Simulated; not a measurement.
# Cd_Al (−1) in a 72-atom cell of AlN (P6_3mc)

One charge state (−1) of a substitutional impurity in AlN (P6_3mc), run in a cell of 72 host atoms with 1 Al taken out and 1 Cd put in.

Program: an electronic-structure code. Level of theory: plane-wave PAW DFT, r2SCAN; relaxation and single points of a defect supercell at fixed charge in a uniform background. Results are calculated unless marked as measured.

## Step 1: The starting structure

The cell holds 72 atoms: 35 Al, 36 N and 1 Cd. Cell: a = 9.320 Å, b = 9.320 Å, c = 9.956 Å, α = 90.0°, β = 90.0°, γ = 120.0°. It derives from AlN (space group P6_3mc). Nearest the centre at fractional (0.444, 0.556, 0.500): Cd34 at 0.00 Å, N11 at 1.89 Å, N43 at 1.89 Å, N35 at 1.89 Å, N40 at 1.90 Å, Al9 at 3.07 Å, Al13 at 3.07 Å, Al41 at 3.07 Å. The cell carries charge −1.

Coordinates:

```xyz
72
Lattice="9.3196 0.0000 0.0000 -4.6598 8.0710 0.0000 0.0000 0.0000 9.9565" Properties=species:S:1:pos:R:3 pbc="T T T"
Al    1.5533    0.8968    2.4852
Al    0.0000    1.7936    4.9743
N     1.5533    0.8968    4.3848
N     0.0000    1.7936    1.8957
Al    1.5533    0.8968    7.4634
Al    0.0000    1.7936    9.9525
N     1.5533    0.8968    9.3631
N     0.0000    1.7936    6.8739
Al    0.0000    3.5871    2.4852
Al   -1.5533    4.4839    4.9743
N     0.0000    3.5871    4.3848
N    -1.5533    4.4839    1.8957
Al    0.0000    3.5871    7.4634
Al   -1.5533    4.4839    9.9525
N     0.0000    3.5871    9.3631
N    -1.5533    4.4839    6.8739
Al   -1.5533    6.2774    2.4852
Al   -3.1065    7.1742    4.9743
N    -1.5533    6.2774    4.3848
N    -3.1065    7.1742    1.8957
Al   -1.5533    6.2774    7.4634
Al   -3.1065    7.1742    9.9525
N    -1.5533    6.2774    9.3631
N    -3.1065    7.1742    6.8739
Al    4.6598    0.8968    2.4852
Al    3.1065    1.7936    4.9743
N     4.6598    0.8968    4.3848
N     3.1065    1.7936    1.8957
Al    4.6598    0.8968    7.4634
Al    3.1065    1.7936    9.9525
N     4.6598    0.8968    9.3631
N     3.1065    1.7936    6.8739
Al    3.1065    3.5871    2.4852
Cd    1.5533    4.4839    4.9743
N     3.1065    3.5871    4.3848
N     1.5533    4.4839    1.8957
Al    3.1065    3.5871    7.4634
Al    1.5533    4.4839    9.9525
N     3.1065    3.5871    9.3631
N     1.5533    4.4839    6.8739
Al    1.5533    6.2774    2.4852
Al    0.0000    7.1742    4.9743
N     1.5533    6.2774    4.3848
N     0.0000    7.1742    1.8957
Al    1.5533    6.2774    7.4634
Al    0.0000    7.1742    9.9525
N     1.5533    6.2774    9.3631
N     0.0000    7.1742    6.8739
Al    7.7663    0.8968    2.4852
Al    6.2130    1.7936    4.9743
N     7.7663    0.8968    4.3848
N     6.2130    1.7936    1.8957
Al    7.7663    0.8968    7.4634
Al    6.2130    1.7936    9.9525
N     7.7663    0.8968    9.3631
N     6.2130    1.7936    6.8739
Al    6.2130    3.5871    2.4852
Al    4.6598    4.4839    4.9743
N     6.2130    3.5871    4.3848
N     4.6598    4.4839    1.8957
Al    6.2130    3.5871    7.4634
Al    4.6598    4.4839    9.9525
N     6.2130    3.5871    9.3631
N     4.6598    4.4839    6.8739
Al    4.6598    6.2774    2.4852
Al    3.1065    7.1742    4.9743
N     4.6598    6.2774    4.3848
N     3.1065    7.1742    1.8957
Al    4.6598    6.2774    7.4634
Al    3.1065    7.1742    9.9525
N     4.6598    6.2774    9.3631
N     3.1065    7.1742    6.8739
```

Known beforehand: the electronic dielectric constant, (4.49, 4.49, 4.72), and the static one, (8.15, 8.15, 9.65), computed on the host (DFPT, PBEsol, on the r2SCAN cell), and a cell off the functional's own equilibrium shifts the ionic part.

The cell's shortest repeat is 9.3 Å.

## Step 2: Relaxing the atoms, r2SCAN

Each atom starts 0.05 Å or so off its site in a random direction: a symmetric start keeps its symmetry, and would miss off-centre moves and Jahn–Teller distortions. Forces are taken at one point at (¼, ¼, ¼). The cell holds 1 electron more than the neutral one, with a uniform background that keeps it neutral on the whole.

Contents of qm1.relax/input.yaml:

```yaml
crystal:
  lattice:
    - [3.10652185, 3.0e-08, 0.0]
    - [-1.55326095, 2.69032682, 0.0]
    - [0.0, 0.0, 4.97823886]
  atoms:
    - { symbol: Al, position: [0.66666667, 0.33333333, 0.49920333] }
    - { symbol: Al, position: [0.33333333, 0.66666667, 0.99920333] }
    - { symbol: "N", position: [0.66666667, 0.33333333, 0.88079667] }
    - { symbol: "N", position: [0.33333333, 0.66666667, 0.38079667] }
  supercell: [3, 3, 2]
  defects: [{ substitution: { at: 33, symbol: Cd } }]
total_charge: -1
basis:
  ecutwfc: 500
  xc_grid: 2
hamiltonian:
  xc: r2scan
  pseudopotentials: { kind: paw, paw: { folder: soft_1 } }
kpoints:
  mp_grid: { grid: [1, 1, 1], shift: [0.25, 0.25, 0.25] }
scf:
  occupations: { method: fixed }
  max_iter: 100
output:
  forces: true
  charged_corrections: { epsilon: [4.49, 4.49, 4.72], static_epsilon: [8.15, 8.15, 9.65] }
relax:
  f_tol: 0.02
  max_steps: 80
  random_displacement: { amplitude: 0.05, seed: 2452 }
checkpoint:
  write: "../qm1.relax.run"
  compress: false
  write_wavefunctions: true
  write_every: 100000
```

Run with:

```
dft run input.yaml --threads 4 --pin off --max-ram 7536MiB --backend cpu --events-out ev --progress --plain --runs-dir out
```

Numbers of over 12 decimals in the logs are rounded to 6 here.

Log:

```text
[... repeated set-up lines and file paths are left out, and long positions are rounded to six places ...]
Engine: dft, aarch64-unknown-linux-gnu
Pseudopotentials: kind: paw
Pseudopotential: Al, paw, valence charge 3, recommended cutoff 500 eV (meta_gga), soft_1/Al.paw
Pseudopotential: N, paw, valence charge 5, recommended cutoff 500 eV (meta_gga), soft_1/N.paw
Pseudopotential: Cd, paw, valence charge 20, recommended cutoff 500 eV (meta_gga), soft_1/Cd.paw
Functional definition: r2SCAN
  parameter k0 = 0.174
  parameter k1 = 0.065
  parameter a1 = 4.9479
  exchange = r2scan_x(k0 = k0, k1 = k1, a1 = a1)
  correlation = r2scan_c
Crystal: 72 atoms, lattice volume = 748.907 Å³
Basis set: ecut = 500 eV, 18913 PW (Γ), exchange–correlation on 144×144×150 points (8 copies of the dense FFT grid, shifted against one another)
Bands: 225, of which v1, the nominal top of the filled ones, is band 153 counted from 1 (152 counted from 0)
Symmetry: 1 space group operations
k-points: 1
Non-local potential: Al, projectors of the file, l = 0: 2, l = 1: 2, l = 2: 1
Non-local potential: N, projectors of the file, l = 0: 2, l = 1: 2, l = 2: 1
Non-local potential: Cd, projectors of the file, l = 0: 3, l = 1: 2, l = 2: 2, l = 3: 1
PAW form: soft (Blöchl's): semilocal exchange-correlation on the pseudo side does not see the compensation charge
PAW frozen core: Al, regenerated for the run's functional (the file was generated under x = pbe(κ = 0.804, μ = 0.219515), c = pbe(β = 0.066725))
PAW frozen core: N, regenerated for the run's functional (the file was generated under x = pbe(κ = 0.804, μ = 0.219515), c = pbe(β = 0.066725))
PAW frozen core: Cd, regenerated for the run's functional (the file was generated under x = pbe(κ = 0.804, μ = 0.219515), c = pbe(β = 0.066725))
PAW one-centre angular grid: Al, 302 points (default); XC on 160 Gauss nodes
PAW one-centre angular grid: N, 302 points (default); XC on 160 Gauss nodes
PAW one-centre angular grid: Cd, 590 points (default); XC on 160 Gauss nodes
Initial density: superposition of atomic densities (chi_scale 0.1, normalization cell, long waves kept (reshape's long-wave potential 0.46 eV rms))
Initial wavefunctions: pseudopotential atomic-orbital guess
Functional: x = r2scan, c = r2scan; τ floored in thin density (d = 2e-4 eV/Å³)
SCF iter   1: F=—  HF=-41170.376198 eV  |F-HF|=—  |Δ(HF+E_count)|=         —  Δρ=1.32e-1  dr2=1.65e2  dr2_τ=1.90e1  ethr=3.10e-3  ⟨swp⟩=5.0  Hψ=721  notcnv=0  defer=67
preconditioner: auto → Resta (q_TF=auto, 2.350 Å⁻¹)  ε∞=3.3  [insulator: Δε(μ)=6.441 eV  Ē_g=15.393 eV  n_scr=162 (ndim 8)  ℏωp=23.4 eV  f_vac=0.000  ε∞_Penn≈3.3]
SCF iter   2: F=—  HF=-41130.383989 eV  |F-HF|=—  |Δ(HF+E_count)|=    4.00e1  Δρ=4.65e-2  dr2=1.21e1  dr2_τ=3.48e0  ethr=3.10e-3  ⟨swp⟩=4.0  Hψ=498  notcnv=0  defer=65
SCF iter   3: F=—  HF=-41133.889980 eV  |F-HF|=—  |Δ(HF+E_count)|=    3.51e0  Δρ=2.36e-2  dr2=2.83e0  dr2_τ=1.52e-1  ethr=3.10e-3  ⟨swp⟩=3.0  Hψ=359  notcnv=0  defer=65
SCF iter   4: F=—  HF=-41134.185583 eV  |F-HF|=—  |Δ(HF+E_count)|=   2.96e-1  Δρ=2.94e-3  dr2=4.87e-2  dr2_τ=6.65e-3  ethr=9.25e-4  ⟨swp⟩=3.0  Hψ=317  notcnv=0  defer=68
SCF iter   5: F=—  HF=-41134.180253 eV  |F-HF|=—  |Δ(HF+E_count)|=   5.33e-3  Δρ=9.96e-4  dr2=5.98e-3  dr2_τ=4.66e-4  ethr=1.59e-5  ⟨swp⟩=2.0  Hψ=388  notcnv=0  defer=70
SCF iter   6: F=—  HF=-41134.179324 eV  |F-HF|=—  |Δ(HF+E_count)|=   9.28e-4  Δρ=2.34e-4  dr2=4.38e-4  dr2_τ=2.71e-5  ethr=1.95e-6  ⟨swp⟩=2.0  Hψ=315  notcnv=0  defer=70
SCF iter   7: F=—  HF=-41134.179391 eV  |F-HF|=—  |Δ(HF+E_count)|=   6.70e-5  Δρ=7.06e-5  dr2=3.50e-5  dr2_τ=4.88e-6  ethr=1.43e-7  ⟨swp⟩=2.0  Hψ=308  notcnv=0  defer=70
SCF iter   8: F=-41134.179386 eV  HF=-41134.179388 eV  |F-HF|=1.76e-6  |Δ(HF+E_count)|=   3.50e-6  Δρ=2.44e-5  dr2=3.64e-6  dr2_τ=5.47e-7  ethr=3.27e-9  ⟨swp⟩=4.0  Hψ=648  notcnv=0
SCF 1 converged in 8 iterations: F = -41134.179386 eV  dr2 = 3.64e-6
  greatest PAW one-centre occupation: 1.002 electrons in one spin orbital (limit 2), on the Cd atom at site 33 (counted from 0), in its partial waves of l = 0
relax step   1: F+E_penalty+E_count = -41134.17938610 eV  Δ(F+E_penalty+E_count) = +0.000e0 eV  max|allowed force component| = 1.008e1 eV/Å  Δτ_max = 0.0000 Å  (8 SCF iters, dr2 threshold 1.00e-5 eV, accepted)
[... the SCF cycles and remarks between the steps are left out from here to the last step ...]
relax step   2: F+E_penalty+E_count = -41138.84618994 eV  Δ(F+E_penalty+E_count) = -4.667e0 eV  max|allowed force component| = 3.189e0 eV/Å  Δτ_max = 0.1986 Å  (6 SCF iters, dr2 threshold 1.00e-4 eV, accepted)
relax step   3: F+E_penalty+E_count = -41140.07162080 eV  Δ(F+E_penalty+E_count) = -1.225e0 eV  max|allowed force component| = 3.263e-1 eV/Å  Δτ_max = 0.1727 Å  (6 SCF iters, dr2 threshold 1.00e-4 eV, accepted)
relax step   4: F+E_penalty+E_count = -41140.10333032 eV  Δ(F+E_penalty+E_count) = -3.171e-2 eV  max|allowed force component| = 6.861e-2 eV/Å  Δτ_max = 0.0355 Å  (6 SCF iters, dr2 threshold 6.66e-6 eV, accepted)
relax step   5: F+E_penalty+E_count = -41140.10325664 eV  Δ(F+E_penalty+E_count) = +7.368e-5 eV  max|allowed force component| = 6.961e-2 eV/Å  Δτ_max = 0.0189 Å  (6 SCF iters, rejected (line search))
relax step   6: F+E_penalty+E_count = -41140.10333042 eV  Δ(F+E_penalty+E_count) = -9.999e-8 eV  max|allowed force component| = 6.859e-2 eV/Å  Δτ_max = 0.0000 Å  (6 SCF iters, accepted)
relax step   7: F+E_penalty+E_count = -41140.10325209 eV  Δ(F+E_penalty+E_count) = +7.833e-5 eV  max|allowed force component| = 6.974e-2 eV/Å  Δτ_max = 0.0189 Å  (6 SCF iters, rejected (line search))
SCF iter   1: F=—  HF=-41140.101031 eV  |F-HF|=—  |Δ(HF+E_count)|=         —  Δρ=6.17e-4  dr2=2.81e-3  dr2_τ=1.98e-2  ethr=9.44e-6  ⟨swp⟩=5.0  Hψ=441  notcnv=0  defer=70
SCF iter   2: F=—  HF=-41140.105429 eV  |F-HF|=—  |Δ(HF+E_count)|=   4.40e-3  Δρ=3.00e-4  dr2=5.98e-4  dr2_τ=3.04e-5  ethr=9.17e-7  ⟨swp⟩=2.0  Hψ=388  notcnv=0  defer=70
SCF iter   3: F=—  HF=-41140.105346 eV  |F-HF|=—  |Δ(HF+E_count)|=   8.37e-5  Δρ=9.98e-5  dr2=5.52e-5  dr2_τ=8.97e-6  ethr=1.95e-7  ⟨swp⟩=2.0  Hψ=315  notcnv=0  defer=63
SCF iter   4: F=—  HF=-41140.104806 eV  |F-HF|=—  |Δ(HF+E_count)|=   5.40e-4  Δρ=3.64e-5  dr2=7.40e-6  dr2_τ=1.53e-6  ethr=1.80e-8  ⟨swp⟩=2.0  Hψ=306  notcnv=0  defer=63
SCF iter   5: F=—  HF=-41140.104806 eV  |F-HF|=—  |Δ(HF+E_count)|=   4.63e-7  Δρ=1.11e-5  dr2=5.52e-7  dr2_τ=7.03e-8  ethr=2.42e-9  ⟨swp⟩=2.0  Hψ=285  notcnv=0  defer=63
SCF iter   6: F=-41140.104807 eV  HF=-41140.104807 eV  |F-HF|=1.89e-8  |Δ(HF+E_count)|=   3.25e-7  Δρ=2.19e-6  dr2=2.18e-8  dr2_τ=1.67e-9  ethr=3.27e-11  ⟨swp⟩=4.0  Hψ=644  notcnv=0
SCF 8 converged in 6 iterations: F = -41140.104807 eV  dr2 = 2.18e-8
relax step   8: F+E_penalty+E_count = -41140.10480662 eV  Δ(F+E_penalty+E_count) = -1.476e-3 eV  max|allowed force component| = 4.136e-3 eV/Å  Δτ_max = 0.0086 Å  (6 SCF iters, accepted)
NSCF: frozen V_eff on 1 k-points
the band table was solved once a step of the walk had ended and its energy, with any forces and stress, was formed, with the checks that follow a solve (1204 applications of the Hamiltonian). They found nothing against the state; [...]
iter 1 solved again at ethr=7.14e-12 eV; its pass at ethr=3.10e-3 eV (dr2=2.18e-8 eV) is discarded
SCF iter   1: F=—  HF=-41140.104807 eV  |F-HF|=—  |Δ(HF+E_count)|=         —  Δρ=2.19e-6  dr2=2.18e-8  dr2_τ=1.67e-9  ethr=7.14e-12  ⟨swp⟩=1.0  Hψ=625  notcnv=0
SCF iter   2: F=-41140.104807 eV  HF=-41140.104807 eV  |F-HF|=9.15e-9  |Δ(HF+E_count)|=   1.40e-8  Δρ=1.27e-6  dr2=7.42e-9  dr2_τ=4.91e-10  ethr=7.14e-12  ⟨swp⟩=3.0  Hψ=495  notcnv=0
SCF 9 converged in 2 iterations: F = -41140.104807 eV  dr2 = 7.42e-9
NSCF: frozen V_eff on 1 k-points
the band table was solved once a step of the walk had ended and its energy, with any forces and stress, was formed, with the checks that follow a solve (796 applications of the Hamiltonian). They found nothing against the state; [...]
SCF converged after 2 iterations
Free energy (F): -41140.104807 eV
Harris-Foulkes:  -41140.104807 eV  (|F-HF|=9.15e-9)
Internal energy: -41140.104807 eV  (E = F + TS)
E sigma→0 (E₀):  -41140.104807 eV
Fermi energy:    7.631887 eV
--- Per-component energies (eV) ---
  E_band       = -21.972178
  E_kinetic    = 6123.059735
  E_local      = -12449.266249  (includes V_loc(G=0)·N_el)
  E_nonlocal   = 1688.325211
  E_hartree    = 5143.502283
  E_xc         = -3594.147959
  E_vxc        = -4448.528432  (∫ρ·V_xc dr)
  E_paw        = -25428.248366  (= ΣΔE_a)
  E_vpaw       = -1463.199556  (= ΣTr[D̂ρ^β])
  E_aug_tail   = 0.000368  (compensation charges beyond the density's cutoff)
  E_vtau       = 240.632473  (kinetic-family band-sum trace: ∫τ·v_τ [+ j·A + Jᵃ·Aᵃ] dr)
  E_ewald      = -12619.596950
  E_core_change = -3.732881  (= ΣΔE_core)
  E_smearing   = -0.000000  (= −TS)
  E_closure    = -0.000000  (closes the sum)
  E_deformation_potential = -17.446336  (in the stress; not in F)
  Σ components = -41140.104807   (vs F -41140.104807, Δ=0.00e0)
--- Forces (eV/Å), atoms counted from 1 ---
  atom   1  Al    -0.00016194     0.00027157    -0.00178075
  atom   2  Al     0.00110560    -0.00078676    -0.00153075
  [... 6 atoms left out ...]
  atom   9  Al    -0.00139732     0.00056004     0.00184413
  [... 1 atom left out ...]
  atom  11  N      0.00291026     0.00231326    -0.00110571
  [... 1 atom left out ...]
  atom  13  Al    -0.00051699    -0.00002238    -0.00146895
  [... 20 atoms left out ...]
  atom  34  Cd     0.00070736    -0.00100257     0.00401198
  atom  35  N     -0.00315512     0.00312052     0.00084079
  [... 1 atom left out ...]
  atom  37  Al    -0.00135135    -0.00009017    -0.00165099
  [... 2 atoms left out ...]
  atom  40  N      0.00017410    -0.00009826     0.00165195
  atom  41  Al     0.00059162     0.00232891     0.00090395
  [... 1 atom left out ...]
  atom  43  N     -0.00032029     0.00013757    -0.00265632
  [... 1 atom left out ...]
  atom  45  Al    -0.00137597     0.00032290     0.00031168
  [... 27 atoms left out ...]
  max |Σ_I F_I| component: 1.16e-2 eV/Å
--- Charged-cell corrections in eV (Makov–Payne, q = -1.000 e, ε = [8.150, 8.150, 9.650]) ---
  F (periodic)     = -41140.104807  (uncorrected; the corrections below are reported, never added to it)
  E_corr1          = +0.262777  (monopole, q²α_M/2ε̄L, of the cell on which ε is isotropic)
  F Makov-Payne    = -41139.842029  (F + E_corr1; no measured alignment; for a localised charge, not one spread in a band: unchecked)
  no potential alignment in this run, which stands beside a crystal: run the host's input off dft write-host-input, and read the two finished runs by dft place-levels (neither reads a slab, a wire or a sheet, whose cell leaves a vacuum)
--- Band table (eV) ---
  k-point 0: bands = ["-95.3363", "-55.5091", "-55.5077", "-55.5008", [... 217 left out ...] "18.0660", "18.2320", "18.2893", "18.3691"]
--- Relaxed structure (8 steps of the walk, 6 accepted, 0 SCFs on fresh bases) ---
  F+E_penalty+E_count = -41140.10480662 eV   max|allowed force component| = 4.136e-3 eV/Å
  atoms:
    - { symbol: Al, position: [0.222407, 0.110961, 0.250155] }
    - { symbol: Al, position: [0.109007, 0.221239, 0.499275] }
    [... 6 atoms left out ...]
    - { symbol: Al, position: [0.219674, 0.442806, 0.247107] }
    [... 1 atom left out ...]
    - { symbol: N, position: [0.193388, 0.429557, 0.430999] }
    [... 1 atom left out ...]
    - { symbol: Al, position: [0.220680, 0.443388, 0.755131] }
    [... 20 atoms left out ...]
    - { symbol: Cd, position: [0.443836, 0.556022, 0.503398] }
    - { symbol: N, position: [0.569164, 0.430779, 0.431120] }
    [... 1 atom left out ...]
    - { symbol: Al, position: [0.556486, 0.443442, 0.755027] }
    [... 2 atoms left out ...]
    - { symbol: N, position: [0.444678, 0.555208, 0.721630] }
    - { symbol: Al, position: [0.557111, 0.780228, 0.247120] }
    [... 1 atom left out ...]
    - { symbol: N, position: [0.570333, 0.806448, 0.431009] }
    [... 1 atom left out ...]
    - { symbol: Al, position: [0.556537, 0.779229, 0.755100] }
    [... 27 atoms left out ...]
```

Elapsed: 2.1 min, on 4 threads of Arm Neoverse V1, shared host; peak memory 1.7 GiB.

The steps of the relaxation:

```csv
step,energy less that of the first step (eV),largest force component (eV/Å)
1,0.0000,10.0785
2,-4.6668,3.1893
3,-5.8922,0.3263
4,-5.9239,0.0686
5,-5.9239,0.0696
6,-5.9239,0.0686
7,-5.9239,0.0697
8,-5.9254,0.0041
```

Relaxation steps 5, 7 were tried and not accepted.

The atoms that moved most (Å, from the sites as typed, ahead of the random displacement, the mean shift of all atoms taken out):

| atom | dx | dy | dz | length |
| --- | --- | --- | --- | --- |
| N40 | 0.002 | -0.001 | 0.308 | 0.308 |
| N11 | -0.201 | -0.119 | -0.097 | 0.253 |
| N43 | 0.002 | 0.233 | -0.097 | 0.252 |
| N35 | 0.189 | -0.109 | -0.096 | 0.238 |
| N15 | -0.031 | -0.015 | 0.044 | 0.056 |
| N47 | -0.002 | 0.035 | 0.044 | 0.056 |
| Al13 | -0.011 | -0.007 | 0.052 | 0.054 |
| Al45 | 0.001 | 0.013 | 0.052 | 0.053 |

The largest force component ends at 0.0041 eV/Å, within the tolerance of 0.02 eV/Å. The energy fell by 5.93 eV, counted from the randomly displaced start.

Neighbours of Cd34 at the end:

| atom | distance (Å) |
| --- | --- |
| N43 | 2.146 |
| N11 | 2.146 |
| N35 | 2.147 |
| N40 | 2.173 |
| Al45 | 3.086 |
| Al13 | 3.086 |
| Al37 | 3.095 |
| Al10 | 3.110 |
| Al42 | 3.110 |
| Al2 | 3.121 |
| Al66 | 3.121 |
| Al26 | 3.126 |
| Al58 | 3.126 |
| N36 | 3.127 |
| Al9 | 3.128 |
| Al41 | 3.128 |

(Part 1 of 2 ends here.)

[Logs are printed without paths, hosts, clocks, repeated set-up lines and the standing remarks that a program may print on its own settings, such as how far it seeks lower states.]

[Hosts, paths, dates, database ids (printed as entryN), source tags and the programs' standing remarks are cut or masked in the printed files.]

[A defect's name tells the site on which it was built; relaxed atoms can leave that site.]

[For some hosts the program warned that the k-mesh of the response run may be too coarse for force constants and the static dielectric constant; such warnings are not shown here.]
